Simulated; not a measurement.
Computed results, one entry a study.

**CaNi5H: which magnetic order is lowest**

It takes space group Amm2 (No. 38, orthorhombic). Conventional cell: a = 3.945 Å, b = 5.004 Å, c = 8.518 Å, α = 90.00°, β = 90.00°, γ = 90.00°. Nearest to Ca lie 2 H at 2.33 Å. Nearest to Ni lie 6 Ni at 2.39 to 2.47 Å. Ni has 6 Ni at 2.43 Å nearest. Ni has 8 Ni at 2.39 to 2.47 Å nearest. Ni has 1 H at 1.56 Å and 7 Ni at 2.43 to 2.47 Å nearest. H has 2 Ni at 1.56 Å and 2 Ca at 2.33 Å nearest. Farther neighbours are not listed.

```xyz
7
Lattice="3.9454 0.0000 0.0000 0.0000 2.5020 4.2590 0.0000 -2.5020 4.2590" Properties=species:S:1:pos:R:3 pbc="T T T"
Ca    0.0000    0.0000    8.4989
Ni    0.0000    0.0000    2.8877
Ni    0.0000    0.0000    5.6424
Ni    1.9727    0.0000    4.2288
Ni    1.9727   -1.2218    6.3760
Ni    1.9727    1.2218    6.3760
H     1.9727    0.0000    1.2209
```

- method: PBEsol; plane-wave spin-polarised DFT, collinear, default PAW files, self-consistent single point (and 1 further level or step)
- program: unnamed code
- settings of one run: cutoff 420 eV, 8×8×8 k-mesh, Fermi-Dirac occupations, smearing width 0.15 eV, start orbitals atoms, PAW set soft 2
- cost: 2 runs, 5.2 min in all on 4 threads of Arm Neoverse V1, shared host (the runs of this entry)
- notes: The program’s warnings: seeded moment not kept. Functional: PBEsol. The cell is a computed entry of a database, at its computed volume; whether it is the phase that this substance takes at low temperature was not checked, so the results belong to this structure alone.
- lowest state found: non-magnetic
- starts that kept a moment: 0 of 2

None of the 2 starts keeps a moment, so these runs find no magnetism at this level; orders in larger cells may still exist. The runs' energies spread over under 0.001 meV an atom.

[Logs and program files are shortened in this print: banners, set-up blocks, solver, clock and traceback lines can be left out without a mark of their own.]

[Logs are printed without paths, hosts, clocks, repeated set-up lines and the standing remarks that a program may print on its own settings, such as how far it seeks lower states.]

[Hosts, paths, dates, database ids (printed as entryN), source tags and the programs' standing remarks are cut or masked in the printed files.]

[Where a cell is said to come from a database of computed structures, the database is the Materials Project.]
